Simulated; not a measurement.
**Work function of Ni(110): what the settings cost and change**

How far do functional and pseudopotentials move the work function of Ni(110), and at what cost?

Program: an electronic-structure code. Level of theory: plane-wave DFT, PBE, built-in PAW, in the first sound run; inputs show where later runs differ. Results are calculated unless marked as measured.

**Measured values to reproduce.**

For Ni (clean (110) face, a compiled value), “Anisotropic work function of elemental crystals” (2019, arxiv:1902.07811) quotes earlier work: work function (clean (110) face, a compiled value) 4.55 eV.

**1. Set-up**

The cell holds 7 atoms: 7 Ni. Cell: a = 3.520 Å, b = 2.489 Å, c = 25.467 Å, α = 90.0°, β = 90.0°, γ = 90.0°. Vacuum lies along c.

**2. Run, setting PBE, built-in PAW (420 eV)**

A work function rests on the faint tail of the density, so the SCF threshold is tight. PBE on the default files comes first; the next runs keep the geometry and change functional or files, each at the cutoff that its files recommend; a relaxation and, for heavy metals, spin-orbit coupling close the ladder.

Input file input.yaml:

```yaml
crystal:
  lattice:
    - [3.52, 0.0, 0.0]
    - [0.0, 2.4890158698, 0.0]
    - [0.0, 0.0, 25.4670476093]
  atoms:
    - { symbol: Ni, position: [0.0, 0.0, 0.3533978551], spin: 0.7 }
    - { symbol: Ni, position: [0.5, 0.5, 0.4022652367], spin: 0.7 }
    - { symbol: Ni, position: [0.0, 0.0, 0.4511326184], spin: 0.7 }
    - { symbol: Ni, position: [0.5, 0.5, 0.5], spin: 0.7 }
    - { symbol: Ni, position: [0.0, 0.0, 0.5488673816], spin: 0.7 }
    - { symbol: Ni, position: [0.5, 0.5, 0.5977347633], spin: 0.7 }
    - { symbol: Ni, position: [0.0, 0.0, 0.6466021449], spin: 0.7 }
magnetization:
  spin_polarized: true
kpoints:
  mp_grid: { grid: [12, 16, 1] }
hamiltonian:
  xc: pbe
scf:
  occupations: { method: fermi_dirac, width: 0.1 }
  convergence: { dr2_threshold: 1.0e-09 }
efield:
  axis: 3
  dipole_correction: true
  ramp_position: 0.97
  ramp_width: 0.06
output:
  write_potential: true
  write_density: true
  volumetric_format: npy
  elf: true
```

Command:

```
$ dft run input.yaml --threads 4 --pin off --max-ram 6144MiB --backend cpu --events-out ev --progress --plain --runs-dir out
```

Numbers of over 12 decimals in the logs are rounded to 6 here.

Log:

```text
Engine: dft, aarch64-unknown-linux-gnu
Pseudopotentials: kind: paw
Pseudopotential: Ni, paw, valence charge 18, recommended cutoff 420 eV (normal), Ni.paw
Functional definition: PBE
  parameter kappa = 0.804
  parameter beta = 0.066725
  exchange = pbe_x(kappa = kappa, mu = beta*pi^2/3)
  correlation = pbe_c(beta = beta)
Crystal: 7 atoms, lattice volume = 223.125 Å³
Basis set: ecut = 420 eV, 4347 PW (Γ)
Bands: 79, of which v1, the nominal top of the filled ones, is band 63 counted from 1 (62 counted from 0)
Symmetry: 4 space group operations
k-points: 63 of 192
Non-local potential: Ni, projectors of the file, l = 0: 3, l = 1: 2, l = 2: 3, l = 3: 1
PAW form: soft (Blöchl's): semilocal exchange-correlation on the pseudo side does not see the compensation charge
PAW one-centre angular grid: Ni, 590 points (default); XC on 64 Gauss nodes
Initial density: superposition of atomic densities (neutral atoms: chi_scale 0, normalization atom)
Starting moments: Σ|m| = 4.9 μB on 7 of 7 sites
Initial wavefunctions: pseudopotential atomic-orbital guess
Functional: x = pbe(κ = 0.804, μ = 0.219515), c = pbe(β = 0.066725)
SCF iter   1: F=—  HF=-40869.397187 eV  |F-HF|=—  |Δ(HF+E_count)|=         —  Δρ=3.71e-2 (↑2.51e-2 ↓3.71e-2)  dr2=7.75e0  dr2_m=1.55e0  M=6.010 μB ∫|m|=6.296 μB  β_m=1.00  ethr=3.10e-3  p=0.000 e·Å  D=1.35e-13 V/Å  ΔV_dip=-0.00 eV  dr2_dipole=1.48e-13  V_vac-E_F(+/−)=7.10/7.10 eV  ⟨swp⟩=10.1  Hψ=48976  notcnv=0  defer=273
Mixer restart at iter 1: flushing history
efield: sawtooth ramp at fractional position 0.9700 (set: `efield.ramp_position`, or a place that a band, a saddle search or an elastic batch's reference lends), width 0.0600; the density the first Hamiltonian is built on has a dipole p = 0.000 e·Å; the dipole correction subtracts the counter field D = 1.35e-13 V/Å, which shifts the + side's vacuum level by -0.00 eV against the − side's; the planar-averaged density in the ramp window peaks in size at 7.7e-6 e/Å³
preconditioner: auto → LDOS  [metal: Δε(μ)=0.003 eV  Ē_g=7.237 eV  σ=0.100 eV  W_gap=0.01  n_scr=46 (ndim 8)  ℏωp=20.8 eV  f_vac=0.593  D(μ)=13.82/eV (n_scr^D=150)]
spin=Collinear: LDOS preconditioning applied to the charge; magnetization (m = ρ↑ − ρ↓) channel mixes plain (no charge-response kernel on spin).
SCF iter   2: F=—  HF=-40869.805668 eV  |F-HF|=—  |Δ(HF+E_count)|=   4.08e-1  Δρ=1.36e-2 (↑1.27e-2 ↓1.36e-2)  dr2=1.80e0  dr2_m=2.00e-2  M=5.695 μB ∫|m|=6.228 μB  β_m=0.31  ethr=3.10e-3  p=-0.000 e·Å  D=-3.80e-5 V/Å  ΔV_dip=0.00 eV  dr2_dipole=2.20e-7  V_vac-E_F(+/−)=6.04/6.04 eV  ⟨swp⟩=2.6  Hψ=16984  notcnv=0  defer=485
density mixer auto → msr1: a metal under ldos (density of states about μ 3.60 of a free-electron gas's, 46 screened modes)
SCF iter   3: F=—  HF=-40872.320734 eV  |F-HF|=—  |Δ(HF+E_count)|=    2.52e0  Δρ=9.78e-3 (↑5.80e-3 ↓9.78e-3)  dr2=3.86e-1  dr2_m=6.24e-2  M=5.549 μB ∫|m|=6.114 μB  β_m=0.46  ethr=1.43e-3  p=0.000 e·Å  D=2.39e-6 V/Å  ΔV_dip=-0.00 eV  dr2_dipole=9.78e-9  V_vac-E_F(+/−)=5.50/5.50 eV  ⟨swp⟩=3.0  Hψ=16093  notcnv=0  defer=490
SCF iter   4: F=—  HF=-40874.671881 eV  |F-HF|=—  |Δ(HF+E_count)|=    2.35e0  Δρ=1.30e-2 (↑5.49e-3 ↓1.30e-2)  dr2=3.72e-1  dr2_m=6.53e-2  M=5.187 μB ∫|m|=5.793 μB  β_m=0.56  ethr=3.07e-4  p=0.000 e·Å  D=1.92e-5 V/Å  ΔV_dip=-0.00 eV  dr2_dipole=4.77e-8  V_vac-E_F(+/−)=4.98/4.98 eV  ⟨swp⟩=2.7  Hψ=15676  notcnv=0  defer=484
SCF iter   5: F=—  HF=-40875.542990 eV  |F-HF|=—  |Δ(HF+E_count)|=   8.71e-1  Δρ=3.54e-3 (↑1.36e-3 ↓3.54e-3)  dr2=4.08e-2  dr2_m=5.32e-3  M=4.974 μB ∫|m|=5.573 μB  β_m=0.78  ethr=2.95e-4  p=0.000 e·Å  D=3.34e-5 V/Å  ΔV_dip=-0.00 eV  dr2_dipole=7.97e-8  V_vac-E_F(+/−)=4.76/4.76 eV  ⟨swp⟩=2.7  Hψ=18740  notcnv=0  defer=518
SCF iter   6: F=—  HF=-40875.655483 eV  |F-HF|=—  |Δ(HF+E_count)|=   1.12e-1  Δρ=5.06e-3 (↑2.06e-3 ↓5.06e-3)  dr2=6.51e-2  dr2_m=6.12e-3  M=4.827 μB ∫|m|=5.448 μB  β_m=0.81  ethr=3.24e-5  p=0.000 e·Å  D=1.40e-5 V/Å  ΔV_dip=-0.00 eV  dr2_dipole=2.52e-9  V_vac-E_F(+/−)=4.65/4.65 eV  ⟨swp⟩=2.3  Hψ=17963  notcnv=0  defer=523
SCF iter   7: F=—  HF=-40875.651428 eV  |F-HF|=—  |Δ(HF+E_count)|=   4.06e-3  Δρ=1.82e-3 (↑1.56e-3 ↓1.82e-3)  dr2=1.56e-2  dr2_m=6.42e-4  M=4.803 μB ∫|m|=5.429 μB  β_m=0.66  ethr=3.24e-5  p=0.000 e·Å  D=1.29e-5 V/Å  ΔV_dip=-0.00 eV  dr2_dipole=5.42e-8  V_vac-E_F(+/−)=4.50/4.50 eV  ⟨swp⟩=2.0  Hψ=17501  notcnv=0  defer=534
SCF iter   8: F=—  HF=-40875.652164 eV  |F-HF|=—  |Δ(HF+E_count)|=   7.37e-4  Δρ=3.89e-4 (↑2.86e-4 ↓3.89e-4)  dr2=3.68e-4  dr2_m=1.16e-4  M=4.819 μB ∫|m|=5.442 μB  β_m=0.67  ethr=1.24e-5  p=0.000 e·Å  D=5.12e-6 V/Å  ΔV_dip=-0.00 eV  dr2_dipole=5.11e-11  V_vac-E_F(+/−)=4.54/4.54 eV  ⟨swp⟩=2.1  Hψ=15800  notcnv=0  defer=527
SCF iter   9: F=—  HF=-40875.652271 eV  |F-HF|=—  |Δ(HF+E_count)|=   1.07e-4  Δρ=2.65e-4 (↑8.55e-5 ↓2.65e-4)  dr2=5.75e-5  dr2_m=5.90e-5  M=4.826 μB ∫|m|=5.450 μB  β_m=0.83  ethr=2.92e-7  p=0.000 e·Å  D=5.40e-6 V/Å  ΔV_dip=-0.00 eV  dr2_dipole=7.70e-9  V_vac-E_F(+/−)=4.54/4.54 eV  ⟨swp⟩=3.2  Hψ=20430  notcnv=0  defer=525
[...]
SCF iter  11: F=—  HF=-40875.652291 eV  |F-HF|=—  |Δ(HF+E_count)|=   2.78e-6  Δρ=2.80e-5 (↑2.04e-5 ↓2.80e-5)  dr2=2.79e-6  dr2_m=1.89e-7  M=4.825 μB ∫|m|=5.450 μB  β_m=0.68  ethr=8.70e-9  p=0.000 e·Å  D=6.86e-6 V/Å  ΔV_dip=-0.00 eV  dr2_dipole=1.73e-8  V_vac-E_F(+/−)=4.53/4.53 eV  ⟨swp⟩=2.0  Hψ=14366  notcnv=0  defer=526
SCF iter  12: F=—  HF=-40875.652290 eV  |F-HF|=—  |Δ(HF+E_count)|=   4.19e-7  Δρ=1.68e-5 (↑1.22e-5 ↓1.68e-5)  dr2=9.00e-7  dr2_m=1.04e-7  M=4.825 μB ∫|m|=5.451 μB  β_m=0.58  ethr=2.22e-9  p=-0.000 e·Å  D=-4.04e-6 V/Å  ΔV_dip=0.00 eV  dr2_dipole=2.61e-8  V_vac-E_F(+/−)=4.53/4.53 eV  ⟨swp⟩=3.1  Hψ=21674  notcnv=0  defer=526
SCF iter  13: F=—  HF=-40875.652290 eV  |F-HF|=—  |Δ(HF+E_count)|=   1.49e-7  Δρ=6.72e-6 (↑2.59e-6 ↓6.72e-6)  dr2=8.39e-8  dr2_m=1.96e-8  M=4.825 μB ∫|m|=5.451 μB  β_m=0.70  ethr=7.15e-10  p=-0.000 e·Å  D=-4.85e-7 V/Å  ΔV_dip=0.00 eV  dr2_dipole=2.93e-9  V_vac-E_F(+/−)=4.53/4.53 eV  ⟨swp⟩=2.0  Hψ=13587  notcnv=0  defer=526
SCF iter  14: F=—  HF=-40875.652290 eV  |F-HF|=—  |Δ(HF+E_count)|=   7.93e-9  Δρ=3.25e-6 (↑1.46e-6 ↓3.25e-6)  dr2=2.64e-8  dr2_m=6.06e-9  M=4.825 μB ∫|m|=5.451 μB  β_m=0.83  ethr=6.66e-11  p=-0.000 e·Å  D=-5.57e-7 V/Å  ΔV_dip=0.00 eV  dr2_dipole=4.30e-9  V_vac-E_F(+/−)=4.53/4.53 eV  ⟨swp⟩=2.0  Hψ=15244  notcnv=0  defer=526
SCF iter  15: F=—  HF=-40875.652290 eV  |F-HF|=—  |Δ(HF+E_count)|=   2.72e-8  Δρ=4.24e-6 (↑3.49e-6 ↓4.24e-6)  dr2=7.65e-8  dr2_m=1.80e-9  M=4.825 μB ∫|m|=5.451 μB  β_m=0.58  ethr=2.10e-11  p=-0.000 e·Å  D=-1.74e-7 V/Å  ΔV_dip=0.00 eV  dr2_dipole=5.68e-11  V_vac-E_F(+/−)=4.53/4.53 eV  ⟨swp⟩=2.5  Hψ=18443  notcnv=0  defer=526
SCF iter  16: F=—  HF=-40875.652290 eV  |F-HF|=—  |Δ(HF+E_count)|=   2.06e-8  Δρ=8.54e-7 (↑2.68e-7 ↓8.54e-7)  dr2=1.91e-9  dr2_m=3.96e-10  M=4.825 μB ∫|m|=5.451 μB  β_m=0.72  ethr=2.10e-11  p=-0.000 e·Å  D=-1.23e-7 V/Å  ΔV_dip=0.00 eV  dr2_dipole=3.99e-10  V_vac-E_F(+/−)=4.53/4.53 eV  ⟨swp⟩=2.2  Hψ=17799  notcnv=0  defer=526
SCF iter  17: F=—  HF=-40875.652290 eV  |F-HF|=—  |Δ(HF+E_count)|=  4.29e-10  Δρ=4.76e-7 (↑1.31e-7 ↓4.76e-7)  dr2=9.10e-10  dr2_m=9.08e-11  M=4.825 μB ∫|m|=5.451 μB  β_m=0.66  ethr=1.51e-12  p=0.000 e·Å  D=8.27e-8 V/Å  ΔV_dip=-0.00 eV  dr2_dipole=9.81e-11  V_vac-E_F(+/−)=4.53/4.53 eV  ⟨swp⟩=2.9  Hψ=15998  notcnv=0  defer=526
SCF iter  18: F=—  HF=-40875.652290 eV  |F-HF|=—  |Δ(HF+E_count)|=  1.02e-10  Δρ=6.57e-7 (↑1.19e-7 ↓6.57e-7)  dr2=3.78e-9  dr2_m=1.66e-10  M=4.825 μB ∫|m|=5.451 μB  β_m=0.82  ethr=1.00e-12  p=0.000 e·Å  D=3.29e-8 V/Å  ΔV_dip=-0.00 eV  dr2_dipole=1.08e-9  V_vac-E_F(+/−)=4.53/4.53 eV  ⟨swp⟩=1.0  Hψ=9957  notcnv=0  defer=526
SCF iter  19: F=—  HF=-40875.652290 eV  |F-HF|=—  |Δ(HF+E_count)|=  3.13e-10  Δρ=3.67e-7 (↑6.66e-8 ↓3.67e-7)  dr2=1.21e-9  dr2_m=5.01e-11  M=4.825 μB ∫|m|=5.451 μB  β_m=0.69  ethr=1.00e-12  p=0.000 e·Å  D=9.61e-9 V/Å  ΔV_dip=-0.00 eV  dr2_dipole=3.83e-10  V_vac-E_F(+/−)=4.53/4.53 eV  ⟨swp⟩=1.0  Hψ=9955  notcnv=0  defer=526
SCF iter  20: F=-40875.652290 eV  HF=-40875.652290 eV  |F-HF|=2.18e-11  |Δ(HF+E_count)|=  1.02e-10  Δρ=1.17e-7 (↑4.86e-8 ↓1.17e-7)  dr2=6.51e-11  dr2_m=3.42e-12  M=4.825 μB ∫|m|=5.451 μB  ethr=1.00e-12  p=0.000 e·Å  D=8.20e-9 V/Å  ΔV_dip=-0.00 eV  dr2_dipole=5.86e-12  V_vac-E_F(+/−)=4.53/4.53 eV  ⟨swp⟩=12.2  Hψ=29994  notcnv=0
SCF 1 converged in 20 iterations: F = -40875.652290 eV  dr2 = 6.51e-11
  greatest PAW one-centre occupation: 1.001 electrons in one spin orbital (limit 2), on the Ni atom at site 6 (counted from 0), in its partial waves of l = 1
WARN: The output density's exchange-correlation potential varies sharply where the density is thin. Do not read a vacuum level from v_tot or v_xc, or from such a field of the output density. On a cell that repeats whose density bears no net charge and no dipole along the vacuum's axis use v_es (v_loc + v_h of the components); under efield.dipole_correction with no amplitude use v_es + v_field, which holds any externa [...]
SCF converged after 20 iterations
Magnetization: 4.8250 μB (65.4125 up, 60.5875 down)
Absolute magnetization: 5.4560 μB (∫|ρ↑−ρ↓|, with the PAW one-centre terms)
Spin contamination: 0.0644 ħ² per cell (⟨S²⟩ above its minimum at these occupations)
Per-site moments (μB) at R_I (Å): [(0.799521, 1.026719), (0.703844, 1.026719), (0.694296, 1.026719), (0.662168, 1.026719), (0.694295, 1.026719), (0.703844, 1.026719), (0.799523, 1.026719)]
Free energy (F): -40875.652290 eV
Harris-Foulkes:  -40875.652290 eV  (|F-HF|=2.18e-11)
Internal energy: -40875.223497 eV  (E = F + TS)
E sigma→0 (E₀):  -40875.437893 eV
Entropy (-TS):   -0.428793 eV (-61.256 meV/atom)
Fermi energy:    3.268042 eV
Dipole field:    D = 0.000003 V/Å  (p = 0.000004 e·Å, saw-weighted, corrected)
Work function:   Φ+ = 4.5342 eV   Φ− = 4.5343 eV
Levels:          The Fermi level and band energies are counted from a zero that moves with the ramp; work functions are not
--- Per-component energies (eV) ---
  E_band       = -3847.439129
  E_kinetic    = 1969.900344
  E_local      = -327316.165093  (includes V_loc(G=0)·N_el)
  E_nonlocal   = 4461.525064
  E_hartree    = 160744.336594
  E_xc         = -587.474379
  E_vxc        = -756.996691  (∫ρ·V_xc dr)
  E_paw        = -11417.843517  (= ΣΔE_a)
  E_vpaw       = -3694.381757  (= ΣTr[D̂ρ^β])
  E_aug_tail   = 0.003703  (compensation charges beyond the density's cutoff)
  E_efield     = 0.000000  (sawtooth field / dipole correction)
  E_vefield    = 0.000000  (∫n·V_field dr)
  E_ewald      = 131270.493787
  E_smearing   = -0.428793  (= −TS)
  E_closure    = 0.000000  (closes the sum)
  Σ components = -40875.652290   (vs F -40875.652290, Δ=0.00e0)
--- Band table (eV; the first three rows and the last of 126) ---
  k-point 0 ↑: bands = [... 59 lower, 2.2704, 2.3880, 2.4513, 2.5433, 2.6231, 2.6508, 2.7608, 2.8973, ... 12 higher]
  k-point 1 ↑: bands = [... 59 lower, 2.2635, 2.4240, 2.4464, 2.4595, 2.6074, 2.6841, 2.7020, 2.9451, ... 12 higher]
  k-point 2 ↑: bands = [... 59 lower, 2.2361, 2.3750, 2.4038, 2.4997, 2.5006, 2.6507, 2.7568, 3.0782, ... 12 higher]
  k-point 62 ↓: bands = [... 59 lower, 3.4985, 3.5515, 3.5596, 3.6518, 4.0152, 4.2770, 5.9532, 6.2761, ... 12 higher]
```

Wall time 4.8 min (4 threads of Arm Neoverse N1, shared host); peak memory 2.3 GiB.

The column dr2 measures how far the density is from self-consistency, as an energy; F and HF (Harris–Foulkes) agree once it is small.

Numbers from this step:

```
energy at zero smearing   : -40875.4379 eV
total moment              : 4.825 μB
site moments              : 0.7995, 0.7038, 0.6943, 0.6622, 0.6943, 0.7038, 0.7995 μB
work function, upper face : 4.534 eV
```

Running mean over 1.245 Å of the planar mean; the ramp of the sawtooth is left out. Table of electron's electrostatic potential energy less the Fermi level by z:

```tsv
z (Å)	electron's electrostatic potential energy less the Fermi level (eV)
3.0	4.53
3.5	4.53
4.0	4.53
4.5	4.53
5.0	4.53
5.5	4.53
6.0	4.51
6.5	4.46
7.0	4.27
7.5	3.63
8.0	0.870
8.5	-4.71
9.0	-8.96
9.5	-10.1
10.0	-10.3
10.5	-10.4
11.0	-10.4
11.5	-10.4
12.0	-10.4
12.5	-10.4
13.0	-10.4
13.5	-10.4
14.0	-10.4
14.5	-10.4
15.0	-10.4
15.5	-10.3
16.0	-10.0
16.5	-8.79
17.0	-4.33
17.5	1.17
18.0	3.70
18.5	4.29
19.0	4.46
19.5	4.51
20.0	4.53
20.5	4.53
21.0	4.53
21.5	4.53
22.0	4.53
```

Site moment by atom:

```tsv
atom	site moment (μB)
Ni1	0.800
Ni2	0.704
Ni3	0.694
Ni4	0.662
Ni5	0.694
Ni6	0.704
Ni7	0.800
```

Spin density in the ca plane at fractional y = 0.000, with atoms of Ni within 0.2 Å of it.

Values in units of 1e-1 e/Å³, 5 rows by 16 columns, each cell a mean:
```
 0.0  0.0  0.2  4.9  0.9  1.0  4.4  0.0  4.4  1.0  0.9  4.9  0.2  0.0  0.0  0.0
 0.0  0.0  0.0  0.1 -0.1 -0.1  0.0 -0.1  0.0 -0.1 -0.1  0.1  0.0  0.0  0.0  0.0
 0.0  0.0  0.0  0.0 -0.1 -0.1 -0.1 -0.1 -0.1 -0.1 -0.1  0.0  0.0  0.0  0.0  0.0
 0.0  0.0  0.0  0.3  0.0  0.0  0.1 -0.1  0.1  0.0  0.0  0.3  0.0  0.0  0.0  0.0
 0.0  0.0  0.2  9.3  1.7  1.8  8.7  0.1  8.7  1.8  1.7  9.3  0.2  0.0  0.0  0.0
```
Columns run along c (16.0 Å, from fractional 0.21 to 0.84 of the cell), rows up along a (3.5 Å). Atoms in or near the plane, at fractional coordinates: Ni at (0.35, 0.00), Ni at (0.45, 0.00), Ni at (0.55, 0.00), Ni at (0.65, 0.00).

ELF in the ca plane at fractional y = 0.000, with atoms of Ni within 0.2 Å of it. It is the smooth field of the valence electrons, not physical close to the nuclei.

Values, 5 rows by 16 columns, each cell a mean:
```
0.01 0.04 0.10 0.34 0.25 0.24 0.34 0.23 0.34 0.24 0.25 0.34 0.10 0.04 0.01 0.00
0.00 0.03 0.09 0.17 0.28 0.26 0.22 0.29 0.22 0.26 0.28 0.17 0.09 0.03 0.00 0.00
0.00 0.02 0.10 0.23 0.28 0.26 0.25 0.26 0.25 0.26 0.28 0.23 0.10 0.02 0.00 0.00
0.00 0.03 0.09 0.17 0.26 0.25 0.21 0.29 0.21 0.25 0.26 0.17 0.09 0.03 0.00 0.00
0.01 0.04 0.11 0.43 0.27 0.25 0.42 0.21 0.42 0.25 0.27 0.43 0.11 0.04 0.01 0.00
```
Columns run along c (16.0 Å, from fractional 0.21 to 0.84 of the cell), rows up along a (3.5 Å). Atoms in or near the plane, at fractional coordinates: Ni at (0.35, 0.00), Ni at (0.45, 0.00), Ni at (0.55, 0.00), Ni at (0.65, 0.00).

ELF of down spins in the ca plane at fractional y = 0.000, with atoms of Ni within 0.2 Å of it. It is the smooth field of the valence electrons, not physical close to the nuclei.

Values, 5 rows by 16 columns, each cell a mean:
```
0.00 0.03 0.07 0.33 0.26 0.24 0.34 0.25 0.34 0.24 0.26 0.33 0.07 0.03 0.00 0.00
0.00 0.02 0.08 0.17 0.31 0.29 0.23 0.33 0.23 0.29 0.31 0.17 0.08 0.02 0.00 0.00
0.00 0.02 0.10 0.25 0.31 0.28 0.26 0.29 0.26 0.28 0.31 0.25 0.10 0.02 0.00 0.00
0.00 0.02 0.07 0.17 0.29 0.27 0.22 0.32 0.22 0.27 0.29 0.17 0.07 0.02 0.00 0.00
0.00 0.03 0.08 0.43 0.28 0.26 0.43 0.23 0.43 0.26 0.28 0.43 0.08 0.03 0.00 0.00
```
Columns run along c (16.0 Å, from fractional 0.21 to 0.84 of the cell), rows up along a (3.5 Å). Atoms in or near the plane, at fractional coordinates: Ni at (0.35, 0.00), Ni at (0.45, 0.00), Ni at (0.55, 0.00), Ni at (0.65, 0.00).

The work function is 4.534 eV.

**3. Slab**

This step: plane-wave DFT, LDA, built-in PAW.

Changes to input.yaml since step 2:

```diff
@@ -18,3 +18,3 @@
 hamiltonian:
-  xc: pbe
+  xc: lda
 scf:
@@ -31,2 +31 @@
   volumetric_format: npy
-  elf: true
```

Log:

```text
[...]
Crystal: 7 atoms, lattice volume = 223.125 Å³
Basis set: ecut = 420 eV, 4347 PW (Γ)
Bands: 79, of which v1, the nominal top of the filled ones, is band 63 counted from 1 (62 counted from 0)
Symmetry: 4 space group operations
k-points: 63 of 192
[...]
k-point 1 ↑: bands = [... 59 lower, 1.9254, 2.1061, 2.1114, 2.1307, 2.2516, 2.3714, 2.3909, 2.6193, ... 12 higher]
  k-point 2 ↑: bands = [... 59 lower, 1.8819, 2.0640, 2.0882, 2.1436, 2.1580, 2.3344, 2.4447, 2.7500, ... 12 higher]
  k-point 62 ↓: bands = [... 59 lower, 3.0650, 3.1067, 3.1292, 3.1816, 3.7057, 3.9332, 5.6274, 5.9387, ... 12 higher]
[key lines of the parts left out:]
SCF converged after 19 iterations
Magnetization: 4.6243 μB (65.3121 up, 60.6879 down)
Free energy (F): -40410.116046 eV
Fermi energy:    2.861282 eV
Dipole field:    D = -0.000002 V/Å  (p = -0.000003 e·Å, saw-weighted, corrected)
Work function:   Φ+ = 4.9053 eV   Φ− = 4.9052 eV
```

Wall time 5.2 min (4 threads); peak memory 2.2 GiB; 19 min of CPU time.

The work function is 4.905 eV, +0.371 eV from the run “PBE, built-in PAW (420 eV)”, at 1.1 times its CPU time.

**4. Run**

This step: plane-wave DFT, PBEsol, built-in PAW.

Changes to input.yaml since step 3:

```diff
@@ -18,3 +18,3 @@
 hamiltonian:
-  xc: lda
+  xc: pbesol
 scf:
```

Log:

```text
[...]
Crystal: 7 atoms, lattice volume = 223.125 Å³
Basis set: ecut = 420 eV, 4347 PW (Γ)
Bands: 79, of which v1, the nominal top of the filled ones, is band 63 counted from 1 (62 counted from 0)
Symmetry: 4 space group operations
k-points: 63 of 192
[...]
k-point 1 ↑: bands = [... 59 lower, 2.1392, 2.3078, 2.3249, 2.3287, 2.4744, 2.5686, 2.5866, 2.8263, ... 12 higher]
  k-point 2 ↑: bands = [... 59 lower, 2.1038, 2.2588, 2.2862, 2.3661, 2.3712, 2.5337, 2.6412, 2.9571, ... 12 higher]
  k-point 62 ↓: bands = [... 59 lower, 3.3578, 3.4045, 3.4183, 3.4938, 3.8782, 4.1328, 5.8145, 6.1338, ... 12 higher]
[key lines of the parts left out:]
SCF converged after 18 iterations
Magnetization: 4.8245 μB (65.4123 up, 60.5877 down)
Free energy (F): -40631.791025 eV
Fermi energy:    3.134315 eV
Dipole field:    D = 0.000004 V/Å  (p = 0.000005 e·Å, saw-weighted, corrected)
Work function:   Φ+ = 4.6398 eV   Φ− = 4.6399 eV
```

Run time: 4.4 min. Hardware: 4 threads; peak memory 2.3 GiB; 17 min of CPU time.

The work function is 4.640 eV, +0.106 eV from the run “PBE, built-in PAW (420 eV)”, at 0.92 times its CPU time.

(Continued in part 2 of 2.)

[Logs are printed without paths, hosts, clocks, repeated set-up lines and the standing remarks that a program may print on its own settings, such as how far it seeks lower states.]

[Hosts, paths, dates, database ids (printed as entryN), source tags and the programs' standing remarks are cut or masked in the printed files.]

[Maps of the electrostatic potential energy from the program leave out the sawtooth potential of an applied field or a dipole correction, so their vacuum need not be flat; planar profiles and work functions include it.]
